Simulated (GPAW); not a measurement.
SrHfN2 (R-3m), treated twice.

```xyz
4
Lattice="1.6784 0.9690 5.9220 -1.6784 0.9690 5.9220 0.0000 -1.9380 5.9220" Properties=species:S:1:pos:R:3 pbc="T T T"
Sr    0.0000    0.0000    0.0000
Hf    0.0000    0.0000    8.8830
N     0.0000    0.0000    4.1330
N     0.0000    0.0000   13.6331
```

The cell and positions are those that the Materials Project relaxed with its own functionals (PBE, PBE+U or r2SCAN), kept fixed. Spin-orbit coupling is left out unless a run names it.

The first (GPAW, G0W0 on LDA, PAW, 4×4×4 mesh, 90 bands, screening to 78 eV, Godby-Needs plasmon pole) moved the gap on the mesh from 0.25 eV to 0.79 eV.

**Question.** What gap does the second give (GPAW, one-shot HSE06 on LDA, PAW, 4×4×4 mesh, static)?

1.62 eV, that is +0.83 eV from the first. A hybrid holds a fixed share of exchange, and no screening is computed.

Measured cost of this study's runs, whether or not they are used above (GPAW, SrHfN2, 4 atoms, cutoff 600 eV), all on 4 MPI ranks of Arm Neoverse V2, shared host:

| run | level | k-mesh | bands | screening cutoff | frequencies | wall time |
| --- | --- | --- | --- | --- | --- | --- |
| SCF | LDA | 8×8×8 | – | – | – | 37 s |
| states at fixed density | LDA | 4×4×4 | 204 | – | – | 42 s |
| G0W0 | LDA | 4×4×4 | 90 | 78 eV | plasmon pole | 1.8 min |
| hybrid levels | HSE06 on LDA | 4×4×4 | – | – | – | 4.6 s |

Each time is that of one step. Some steps read the files of earlier runs, which need not all be listed here.

[Paths, hosts, dates, memory and timing lines, banners, echoed tables and standing remarks are left out of the program output.]

[Logs are printed without paths, hosts, clocks, repeated set-up lines and the standing remarks that a program may print on its own settings, such as how far it seeks lower states.]

[Runs of the session that timed out or met a known fault of the program may be left out.]

[Hosts, paths, dates, database ids (printed as entryN), source tags and the programs' standing remarks are cut or masked in the printed files.]
